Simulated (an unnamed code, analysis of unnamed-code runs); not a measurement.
## Migration in Al2ZnS4 (Fd-3m): V_Zn hop (4.3 Å), charge −2

Wanted: path and barrier of a jump of Zn in Al2ZnS4 (Fd-3m) at charge −2. The case: V_Zn hop (4.3 Å), in a cell of 56 host atoms with 1 Zn taken out.

Program: the unnamed code. Level of theory: plane-wave PAW DFT, PBEsol; nudged elastic band between two relaxed defect structures at fixed charge in a uniform background. Results are calculated unless marked as measured.

### Step 1. Starting point

The cell holds 55 atoms: 16 Al, 7 Zn and 32 S. Cell: a = 9.974 Å, b = 9.974 Å, c = 9.974 Å, α = 90.0°, β = 90.0°, γ = 90.0°. It derives from Al2ZnS4 (space group Fd-3m). Nearest the centre at fractional (0.625, 0.875, 0.375): Zn22 at 2.16 Å, S29 at 2.59 Å, S55 at 2.59 Å, S46 at 2.59 Å, S35 at 2.59 Å, S43 at 2.59 Å, S51 at 2.59 Å, Al2 at 3.53 Å. The cell carries charge −2.

The cell's shortest repeat is 10.0 Å.

### Step 2. Relaxation of the start point, charge −2

A barrier is counted from a minimum, so both ends are relaxed first. Small random displacements break the symmetry of the ideal sites, so that the defect can distort if it gains by it. The charge of −2 is set by the electron count, and a uniform background keeps the cell neutral.

Contents of qm2.start/input.yaml:

```yaml
crystal:
  lattice:
    - [9.9740448, 0.0, 0.0]
    - [0.0, 9.9740448, 0.0]
    - [0.0, 0.0, 9.9740448]
  atoms:
    - { symbol: Al, position: [0.375, 0.375, 0.625] }
    - { symbol: Al, position: [0.375, 0.875, 0.125] }
    - { symbol: Al, position: [0.875, 0.375, 0.125] }
    - { symbol: Al, position: [0.875, 0.875, 0.625] }
    - { symbol: Al, position: [0.375, 0.125, 0.875] }
    - { symbol: Al, position: [0.375, 0.625, 0.375] }
    - { symbol: Al, position: [0.875, 0.125, 0.375] }
    - { symbol: Al, position: [0.875, 0.625, 0.875] }
    - { symbol: Al, position: [0.125, 0.125, 0.625] }
    - { symbol: Al, position: [0.125, 0.625, 0.125] }
    - { symbol: Al, position: [0.625, 0.125, 0.125] }
    - { symbol: Al, position: [0.625, 0.625, 0.625] }
    - { symbol: Al, position: [0.125, 0.375, 0.875] }
    - { symbol: Al, position: [0.125, 0.875, 0.375] }
    - { symbol: Al, position: [0.625, 0.375, 0.375] }
    - { symbol: Al, position: [0.625, 0.875, 0.875] }
    - { symbol: Zn, position: [0.25, 0.25, 0.25] }
    - { symbol: Zn, position: [0.25, 0.75, 0.75] }
    - { symbol: Zn, position: [0.75, 0.25, 0.75] }
    - { symbol: Zn, position: [0.0, 0.0, 0.0] }
    - { symbol: Zn, position: [0.0, 0.5, 0.5] }
    - { symbol: Zn, position: [0.5, 0.0, 0.5] }
    - { symbol: Zn, position: [0.5, 0.5, 0.0] }
    - { symbol: S, position: [0.38406687, 0.11593313, 0.11593313] }
    - { symbol: S, position: [0.38406687, 0.61593313, 0.61593313] }
    - { symbol: S, position: [0.88406687, 0.11593313, 0.61593313] }
    - { symbol: S, position: [0.88406687, 0.61593313, 0.11593313] }
    - { symbol: S, position: [0.36593313, 0.36593313, 0.86593313] }
    - { symbol: S, position: [0.36593313, 0.86593313, 0.36593313] }
    - { symbol: S, position: [0.86593313, 0.36593313, 0.36593313] }
    - { symbol: S, position: [0.86593313, 0.86593313, 0.86593313] }
    - { symbol: S, position: [0.38406687, 0.38406687, 0.38406687] }
    - { symbol: S, position: [0.38406687, 0.88406687, 0.88406687] }
    - { symbol: S, position: [0.88406687, 0.38406687, 0.88406687] }
    - { symbol: S, position: [0.88406687, 0.88406687, 0.38406687] }
    - { symbol: S, position: [0.36593313, 0.13406687, 0.63406687] }
    - { symbol: S, position: [0.36593313, 0.63406687, 0.13406687] }
    - { symbol: S, position: [0.86593313, 0.13406687, 0.13406687] }
    - { symbol: S, position: [0.86593313, 0.63406687, 0.63406687] }
    - { symbol: S, position: [0.13406687, 0.36593313, 0.63406687] }
    - { symbol: S, position: [0.13406687, 0.86593313, 0.13406687] }
    - { symbol: S, position: [0.63406687, 0.36593313, 0.13406687] }
    - { symbol: S, position: [0.63406687, 0.86593313, 0.63406687] }
    - { symbol: S, position: [0.13406687, 0.13406687, 0.86593313] }
    - { symbol: S, position: [0.13406687, 0.63406687, 0.36593313] }
    - { symbol: S, position: [0.63406687, 0.13406687, 0.36593313] }
    - { symbol: S, position: [0.63406687, 0.63406687, 0.86593313] }
    - { symbol: S, position: [0.11593313, 0.38406687, 0.11593313] }
    - { symbol: S, position: [0.11593313, 0.88406687, 0.61593313] }
    - { symbol: S, position: [0.61593313, 0.38406687, 0.61593313] }
    - { symbol: S, position: [0.61593313, 0.88406687, 0.11593313] }
    - { symbol: S, position: [0.11593313, 0.11593313, 0.38406687] }
    - { symbol: S, position: [0.11593313, 0.61593313, 0.88406687] }
    - { symbol: S, position: [0.61593313, 0.11593313, 0.88406687] }
    - { symbol: S, position: [0.61593313, 0.61593313, 0.38406687] }
total_charge: -2
basis:
  ecutwfc: 420
  xc_grid: 2
hamiltonian:
  xc: pbesol
kpoints:
  mp_grid: { grid: [1, 1, 1], shift: [0.25, 0.25, 0.25] }
scf:
  occupations: { method: fixed }
  max_iter: 120
output:
  forces: true
relax:
  f_tol: 0.02
  max_steps: 70
  random_displacement: { amplitude: 0.03, seed: 2938 }
```

Launch:

```console
dft run input.yaml --threads 4 --pin off --max-ram 7536MiB --backend cpu --events-out ev --progress --plain --runs-dir out
```

Numbers of over 12 decimals in the logs are rounded to 6 here.

Output:

```text
[... repeated set-up lines and file paths are left out, and long positions are rounded to six places ...]
The last accepted step is kept in <dir> (removed where the run ends without a failure and the disk answers)
Engine: dft, aarch64-unknown-linux-gnu
Pseudopotentials: kind: paw
Pseudopotential: Al, paw, valence charge 3, recommended cutoff 420 eV (normal), Al.paw
Pseudopotential: Zn, paw, valence charge 12, recommended cutoff 420 eV (normal), Zn.paw
Pseudopotential: S, paw, valence charge 6, recommended cutoff 420 eV (normal), S.paw
Functional definition: PBEsol
  exchange = pbesol_x
  correlation = pbesol_c
Crystal: 55 atoms, lattice volume = 992.234 Å³
Basis set: ecut = 420 eV, 19381 PW (Γ), exchange–correlation on 144×144×144 points (8 copies of the dense FFT grid, shifted against one another)
Bands: 218, of which v1, the nominal top of the filled ones, is band 163 counted from 1 (162 counted from 0)
Symmetry: 1 space group operations
k-points: 1
Non-local potential: Al, projectors of the file, l = 0: 2, l = 1: 2, l = 2: 1
Non-local potential: Zn, projectors of the file, l = 0: 2, l = 1: 2, l = 2: 3, l = 3: 1
Non-local potential: S, projectors of the file, l = 0: 2, l = 1: 2, l = 2: 2
PAW form: soft (Blöchl's): semilocal exchange-correlation on the pseudo side does not see the compensation charge
PAW frozen core: Al, regenerated for the run's functional, and the local potential with it (the file was generated under x = pbe(κ = 0.804, μ = 0.219515), c = pbe(β = 0.066725))
PAW frozen core: Zn, regenerated for the run's functional, and the local potential with it (the file was generated under x = pbe(κ = 0.804, μ = 0.219515), c = pbe(β = 0.066725))
PAW frozen core: S, regenerated for the run's functional, and the local potential with it (the file was generated under x = pbe(κ = 0.804, μ = 0.219515), c = pbe(β = 0.066725))
PAW one-centre angular grid: Al, 110 points (default); XC on 64 Gauss nodes
PAW one-centre angular grid: Zn, 590 points (default); XC on 64 Gauss nodes
PAW one-centre angular grid: S, 110 points (default); XC on 64 Gauss nodes
Initial density: superposition of atomic densities (neutral atoms scaled as one to the charged cell's electrons: chi_scale 0, normalization atom), corrected by the library's trained network
Initial wavefunctions: pseudopotential atomic-orbital guess
Functional: x = pbesol(κ = 0.804, μ = 0.123457), c = pbesol(β = 0.046)
SCF iter   1: F=—  HF=-59719.919917 eV  |F-HF|=—  |Δ(HF+E_count)|=         —  Δρ=1.95e-2  dr2=3.17e0  ethr=1.77e-3  ⟨swp⟩=5.0  Hψ=702  notcnv=0  defer=52
preconditioner: auto → Resta (q_TF=auto, 2.266 Å⁻¹)  ε∞=5.1  [insulator: Δε(μ)=2.417 eV  Ē_g=10.456 eV  n_scr=178 (ndim 8)  ℏωp=21.3 eV  f_vac=0.003  ε∞_Penn≈5.1]
SCF iter   2: F=—  HF=-59719.153412 eV  |F-HF|=—  |Δ(HF+E_count)|=   7.67e-1  Δρ=4.44e-3  dr2=1.76e-1  ethr=9.72e-4  ⟨swp⟩=3.0  Hψ=361  notcnv=0  defer=52
SCF iter   3: F=—  HF=-59718.978836 eV  |F-HF|=—  |Δ(HF+E_count)|=   1.75e-1  Δρ=3.01e-3  dr2=1.19e-1  ethr=5.39e-5  ⟨swp⟩=2.0  Hψ=352  notcnv=0  defer=44
automatic band count: iteration 3 solves 210 bands in place of 218: the levels show a gap, and the empty bands left out lie too high to hold charge; the band table lists the bands solved (type scf.n_extra_bands for more)
SCF iter   4: F=—  HF=-59718.951160 eV  |F-HF|=—  |Δ(HF+E_count)|=   2.77e-2  Δρ=8.65e-4  dr2=1.52e-2  ethr=3.65e-5  ⟨swp⟩=2.0  Hψ=300  notcnv=0  defer=45
SCF iter   5: F=—  HF=-59718.953269 eV  |F-HF|=—  |Δ(HF+E_count)|=   2.11e-3  Δρ=2.95e-4  dr2=1.13e-3  ethr=4.65e-6  ⟨swp⟩=2.0  Hψ=351  notcnv=0  defer=45
SCF iter   6: F=—  HF=-59718.954655 eV  |F-HF|=—  |Δ(HF+E_count)|=   1.39e-3  Δρ=1.67e-4  dr2=2.10e-4  ethr=3.45e-7  ⟨swp⟩=2.0  Hψ=302  notcnv=0  defer=45
SCF iter   7: F=—  HF=-59718.954579 eV  |F-HF|=—  |Δ(HF+E_count)|=   7.60e-5  Δρ=5.45e-5  dr2=3.42e-5  ethr=6.45e-8  ⟨swp⟩=2.0  Hψ=295  notcnv=0  defer=45
SCF iter   8: F=-59718.954605 eV  HF=-59718.954603 eV  |F-HF|=2.34e-6  |Δ(HF+E_count)|=   2.34e-5  Δρ=2.42e-5  dr2=7.07e-6  ethr=3.07e-9  ⟨swp⟩=4.0  Hψ=671  notcnv=0
SCF 1 converged in 8 iterations: F = -59718.954605 eV  dr2 = 7.07e-6
  greatest PAW one-centre occupation: 0.983 electrons in one spin orbital (limit 2), on the Zn atom at site 19 (counted from 0), in its partial waves of l = 2
relax step   1: F+E_penalty+E_count = -59718.95460499 eV  Δ(F+E_penalty+E_count) = +0.000e0 eV  max|allowed force component| = 1.024e0 eV/Å  Δτ_max = 0.0000 Å  (8 SCF iters, dr2 threshold 1.00e-5 eV, accepted)
[... the SCF cycles and remarks between the steps are left out from here to the last step ...]
relax step   2: F+E_penalty+E_count = -59719.43830785 eV  Δ(F+E_penalty+E_count) = -4.837e-1 eV  max|allowed force component| = 3.805e-1 eV/Å  Δτ_max = 0.0889 Å  (6 SCF iters, dr2 threshold 6.55e-5 eV, accepted)
relax step   3: F+E_penalty+E_count = -59719.55407863 eV  Δ(F+E_penalty+E_count) = -1.158e-1 eV  max|allowed force component| = 6.713e-2 eV/Å  Δτ_max = 0.0666 Å  (6 SCF iters, dr2 threshold 9.05e-6 eV, accepted)
relax step   4: F+E_penalty+E_count = -59719.55159494 eV  Δ(F+E_penalty+E_count) = +2.484e-3 eV  max|allowed force component| = 7.017e-2 eV/Å  Δτ_max = 0.0276 Å  (7 SCF iters, rejected (line search))
SCF iter   1: F=—  HF=-59719.560135 eV  |F-HF|=—  |Δ(HF+E_count)|=         —  Δρ=9.76e-4  dr2=5.22e-3  ethr=1.54e-5  ⟨swp⟩=4.0  Hψ=397  notcnv=0  defer=44
automatic band count: iteration 1 solves 210 bands in place of 218: the levels show a gap, and the empty bands left out lie too high to hold charge; the band table lists the bands solved (type scf.n_extra_bands for more)
SCF iter   2: F=—  HF=-59719.558925 eV  |F-HF|=—  |Δ(HF+E_count)|=   1.21e-3  Δρ=4.95e-4  dr2=1.23e-3  ethr=1.60e-6  ⟨swp⟩=2.0  Hψ=349  notcnv=0  defer=44
SCF iter   3: F=—  HF=-59719.558672 eV  |F-HF|=—  |Δ(HF+E_count)|=   2.53e-4  Δρ=6.12e-5  dr2=4.90e-5  ethr=3.78e-7  ⟨swp⟩=2.0  Hψ=295  notcnv=0  defer=44
SCF iter   4: F=—  HF=-59719.559385 eV  |F-HF|=—  |Δ(HF+E_count)|=   7.13e-4  Δρ=3.85e-5  dr2=1.09e-5  ethr=1.50e-8  ⟨swp⟩=2.0  Hψ=299  notcnv=0  defer=42
SCF iter   5: F=—  HF=-59719.559382 eV  |F-HF|=—  |Δ(HF+E_count)|=   3.27e-6  Δρ=2.19e-5  dr2=3.37e-6  ethr=3.34e-9  ⟨swp⟩=2.0  Hψ=299  notcnv=0  defer=42
SCF iter   6: F=—  HF=-59719.559380 eV  |F-HF|=—  |Δ(HF+E_count)|=   1.40e-6  Δρ=5.61e-6  dr2=4.22e-7  ethr=1.03e-9  ⟨swp⟩=3.0  Hψ=269  notcnv=0  defer=42
SCF iter   7: F=-59719.559380 eV  HF=-59719.559380 eV  |F-HF|=4.71e-9  |Δ(HF+E_count)|=   3.25e-8  Δρ=1.57e-6  dr2=4.28e-8  ethr=3.07e-11  ⟨swp⟩=4.0  Hψ=671  notcnv=0
SCF 5 converged in 7 iterations: F = -59719.559380 eV  dr2 = 4.28e-8
relax step   5: F+E_penalty+E_count = -59719.55938017 eV  Δ(F+E_penalty+E_count) = -5.302e-3 eV  max|allowed force component| = 1.452e-2 eV/Å  Δτ_max = 0.0135 Å  (7 SCF iters, accepted)
SCF converged after 7 iterations
Free energy (F): -59719.559380 eV
Harris-Foulkes:  -59719.559380 eV  (|F-HF|=4.71e-9)
Internal energy: -59719.559380 eV  (E = F + TS)
E sigma→0 (E₀):  -59719.559380 eV
Fermi energy:    6.071116 eV
--- Per-component energies (eV) ---
  E_band       = 232.553220
  E_kinetic    = 4798.652963
  E_local      = -18768.842991  (includes V_loc(G=0)·N_el)
  E_nonlocal   = 5372.387144
  E_hartree    = 7756.895576
  E_xc         = -4706.413176
  E_vxc        = -3697.339682  (∫ρ·V_xc dr)
  E_paw        = -38503.366866  (= ΣΔE_a)
  E_vpaw       = -2986.087760  (= ΣTr[D̂ρ^β])
  E_aug_tail   = -0.002523  (compensation charges beyond the density's cutoff)
  E_ewald      = -15676.739593
  E_core_change = 7.870087  (= ΣΔE_core)
  E_smearing   = -0.000000  (= −TS)
  E_closure    = 0.000000  (closes the sum)
  E_deformation_potential = -26.290269  (in the stress; not in F)
  Σ components = -59719.559380   (vs F -59719.559380, Δ=0.00e0)
--- Forces (eV/Å), atoms counted from 1 ---
  atom   1  Al     0.00769332     0.00044334    -0.00742308
  atom   2  Al     0.00704624     0.00183816    -0.00189886
  [... 8 atoms left out ...]
  atom  11  Al     0.00230904    -0.00715756     0.00396824
  atom  12  Al     0.00545303    -0.00008007    -0.01049183
  [... 9 atoms left out ...]
  atom  22  Zn    -0.00340054     0.00038315     0.00629382
  [... 6 atoms left out ...]
  atom  29  S     -0.00679060    -0.00278565    -0.00142619
  [... 5 atoms left out ...]
  atom  35  S     -0.00620505    -0.00819937    -0.00448661
  [... 7 atoms left out ...]
  atom  43  S      0.00273413    -0.00376552     0.00582721
  [... 2 atoms left out ...]
  atom  46  S      0.01085329     0.00609587    -0.00171272
  [... 4 atoms left out ...]
  atom  51  S      0.00473594    -0.00674724     0.00771905
  [... 3 atoms left out ...]
  atom  55  S      0.00400506    -0.00292993    -0.00736673
  max |Σ_I F_I| component: 2.65e-5 eV/Å
--- Relaxed structure (5 steps of the walk, 4 accepted, 0 SCFs on fresh bases) ---
  F+E_penalty+E_count = -59719.55938017 eV   max|allowed force component| = 1.452e-2 eV/Å
  atoms:
    - { symbol: Al, position: [0.374394, 0.374706, 0.625263] }
    - { symbol: Al, position: [0.382305, 0.875304, 0.124858] }
    [... 8 atoms left out ...]
    - { symbol: Al, position: [0.624548, 0.118742, 0.124677] }
    - { symbol: Al, position: [0.624629, 0.624830, 0.618953] }
    [... 9 atoms left out ...]
    - { symbol: Zn, position: [0.501344, -0.002992, 0.497031] }
    [... 6 atoms left out ...]
    - { symbol: S, position: [0.362843, 0.865960, 0.365933] }
    [... 5 atoms left out ...]
    - { symbol: S, position: [0.881731, 0.881801, 0.381942] }
    [... 7 atoms left out ...]
    - { symbol: S, position: [0.633462, 0.866687, 0.636678] }
    [... 2 atoms left out ...]
    - { symbol: S, position: [0.633062, 0.136675, 0.366612] }
    [... 4 atoms left out ...]
    - { symbol: S, position: [0.617463, 0.883703, 0.117402] }
    [... 3 atoms left out ...]
    - { symbol: S, position: [0.617312, 0.617625, 0.383917] }
```

Elapsed: 38 s, on 4 threads of Arm Neoverse V1, shared host; peak memory 1.3 GiB; 2.4 min of CPU time.

Step by step:

```tsv
step	energy less that of the first step (eV)	largest force component (eV/Å)
1	0.0000	1.0238
2	-0.4837	0.3805
3	-0.5995	0.0671
4	-0.5970	0.0702
5	-0.6048	0.0145
```

Relaxation step 4 was tried and not accepted.

The atoms that moved most (Å, from the sites as typed, ahead of the random displacement, the mean shift of all atoms taken out):

```tsv
atom	dx	dy	dz	length
Al7	-0.004	-0.080	-0.004	0.080
Al14	-0.080	-0.003	-0.006	0.080
Al3	0.004	0.078	0.002	0.078
Al4	0.001	-0.002	-0.078	0.078
Al15	-0.004	0.075	0.007	0.076
Al2	0.075	0.004	-0.001	0.075
Al6	0.074	0.002	0.008	0.074
Al8	0.010	-0.003	0.073	0.074
```

Neighbours of Zn22 at the end:

```tsv
atom	distance (Å)
S29	2.308
S46	2.315
S43	2.316
S36	2.352
Al6	4.079
Al2	4.082
Al7	4.094
Al12	4.095
Al11	4.096
Al4	4.100
S55	4.115
S51	4.118
S35	4.127
```

This step gave:

- free energy: -59719.5594 eV
- r.m.s. move of the farther half of the atoms: 0.03063 Å
- largest move from the ideal geometry of this structure, a common shift of the far atoms taken out: 0.08197 Å

The relaxation gained 0.605 eV and ended with a largest force component of 0.015 eV/Å.

### Step 3. Relaxation of the end point, charge −2

The end point is relaxed in the same cell and settings, so that the two energies compare. Atoms more than 3.2 Å from the middle of the hop start where the first relaxation left them, the nearer ones on or close to their ideal places, with small random displacements.

Contents of qm2.end/input.yaml:

```yaml
crystal:
  lattice:
    - [9.9740448, 0.0, 0.0]
    - [0.0, 9.9740448, 0.0]
    - [0.0, 0.0, 9.9740448]
  atoms:
    - { symbol: Al, position: [0.37452066, 0.37492652, 0.62528274] }
    - { symbol: Al, position: [0.38243203, 0.87552481, 0.12487798] }
[... 1 atom line left out ...]
    - { symbol: Al, position: [0.87504453, 0.87484448, 0.61722261] }
[... 1 atom line left out ...]
    - { symbol: Al, position: [0.38232508, 0.62525518, 0.37579039] }
    - { symbol: Al, position: [0.87450701, 0.11704083, 0.37460228] }
[... 4 atom lines left out ...]
    - { symbol: Al, position: [0.62475646, 0.6250509, 0.61897297] }
[... 9 atom lines left out ...]
    - { symbol: Zn, position: [0.75, -0.25, 0.25] }
[... 6 atom lines left out ...]
    - { symbol: S, position: [0.36593313, 0.86593313, 0.36593313] }
[... 5 atom lines left out ...]
    - { symbol: S, position: [0.88406687, 0.88406687, 0.38406687] }
[... 7 atom lines left out ...]
    - { symbol: S, position: [0.63406687, 0.86593313, 0.63406687] }
[... 2 atom lines left out ...]
    - { symbol: S, position: [0.63406687, 0.13406687, 0.36593313] }
[... 4 atom lines left out ...]
    - { symbol: S, position: [0.61593313, 0.88406687, 0.11593313] }
[... 3 atom lines left out ...]
    - { symbol: S, position: [0.61593313, 0.61593313, 0.38406687] }
total_charge: -2
basis:
  ecutwfc: 420
  xc_grid: 2
hamiltonian:
  xc: pbesol
kpoints:
  mp_grid: { grid: [1, 1, 1], shift: [0.25, 0.25, 0.25] }
scf:
  occupations: { method: fixed }
  max_iter: 120
output:
  forces: true
relax:
  f_tol: 0.02
  max_steps: 70
  random_displacement: { amplitude: 0.01, seed: 2938 }
```

Output:

```text
[...]
Crystal: 55 atoms, lattice volume = 992.234 Å³
Basis set: ecut = 420 eV, 19381 PW (Γ), exchange–correlation on 144×144×144 points (8 copies of the dense FFT grid, shifted against one another)
Bands: 218, of which v1, the nominal top of the filled ones, is band 163 counted from 1 (162 counted from 0)
Symmetry: 1 space group operations
k-points: 1
[...]
SCF iter   1: F=—  HF=-59719.330146 eV  |F-HF|=—  |Δ(HF+E_count)|=         —  Δρ=1.95e-2  dr2=3.22e0  ethr=1.77e-3  ⟨swp⟩=5.0  Hψ=702  notcnv=0  defer=52
[...]
SCF iter   8: F=-59718.352475 eV  HF=-59718.352472 eV  |F-HF|=2.70e-6  |Δ(HF+E_count)|=   1.57e-5  Δρ=2.60e-5  dr2=8.41e-6  ethr=3.07e-9  ⟨swp⟩=4.0  Hψ=671  notcnv=0
SCF 1 converged in 8 iterations: F = -59718.352475 eV  dr2 = 8.41e-6
[...]
--- Relaxed structure (6 steps of the walk, 6 accepted, 0 SCFs on fresh bases) ---
  F+E_penalty+E_count = -59719.55976350 eV   max|allowed force component| = 1.008e-2 eV/Å
  atoms:
    - { symbol: Al, position: [0.374440, 0.367363, 0.624976] }
    - { symbol: Al, position: [0.375338, 0.875463, 0.133046] }
    [... 1 atom left out ...]
    - { symbol: Al, position: [0.867324, 0.874648, 0.624991] }
    [... 1 atom left out ...]
    - { symbol: Al, position: [0.375299, 0.633132, 0.375518] }
    - { symbol: Al, position: [0.867248, 0.124956, 0.374558] }
    [... 14 atoms left out ...]
    - { symbol: Zn, position: [0.748547, -0.247345, 0.252676] }
    [... 6 atoms left out ...]
    - { symbol: S, position: [0.368121, 0.868284, 0.368220] }
    [... 5 atoms left out ...]
    - { symbol: S, position: [0.886867, 0.883952, 0.383944] }
    [... 7 atoms left out ...]
    - { symbol: S, position: [0.632129, 0.866497, 0.632211] }
    [... 2 atoms left out ...]
    - { symbol: S, position: [0.632080, 0.132218, 0.366473] }
    [... 4 atoms left out ...]
    - { symbol: S, position: [0.616473, 0.883328, 0.113194] }
    [... 3 atoms left out ...]
    - { symbol: S, position: [0.616451, 0.613225, 0.383290] }
[key lines of the parts left out:]
SCF converged after 6 iterations
Free energy (F): -59719.559763 eV
Fermi energy:    6.068083 eV
```

Elapsed: 41 s, on 4 threads; peak memory 1.3 GiB; 2.6 min of CPU time.

Relaxation path:

```tsv
step	energy less that of the first step (eV)	largest force component (eV/Å)
1	0.0000	1.8680
2	-1.0235	0.5859
3	-1.1823	0.2141
4	-1.2030	0.0777
5	-1.2065	0.0394
6	-1.2073	0.0101
```

The atoms that moved most (Å, from the sites as typed, ahead of the random displacement):

```tsv
atom	dx	dy	dz	length
Al14	0.162	0.008	0.010	0.162
Al15	0.003	-0.152	-0.010	0.153
Al16	-0.004	-0.008	-0.149	0.150
Al4	-0.076	-0.002	0.078	0.109
Al2	-0.070	0.000	0.082	0.108
Al7	-0.072	0.079	0.000	0.107
Al6	-0.069	0.079	-0.003	0.105
Al11	0.003	0.062	0.067	0.091
```

Neighbours of Zn22 at the end:

```tsv
atom	distance (Å)
S35	2.309
S55	2.317
S51	2.317
S27	2.348
Al7	4.083
Al4	4.083
Al2	4.096
Al6	4.097
Al12	4.097
Al11	4.097
S43	4.119
S46	4.119
S29	4.130
```

Read from the output:

```yaml
free_energy: -59719.5598 eV
r_m_s_move_of_the_farther_half_of_the_atoms: 0.03057 Å
largest_move_from_the_ideal_geometry_of_this_structure_a_common_shift_of_the_far_atoms_taken_out: 0.08320 Å
```

The relaxation gained 1.207 eV and ended with a largest force component of 0.010 eV/Å. The end lies within 1 meV of the start.

[end of part 1 of 3]

[Logs are printed without paths, hosts, clocks, repeated set-up lines and the standing remarks that a program may print on its own settings, such as how far it seeks lower states.]

[Hosts, paths, dates, database ids (printed as entryN), source tags and the programs' standing remarks are cut or masked in the printed files.]
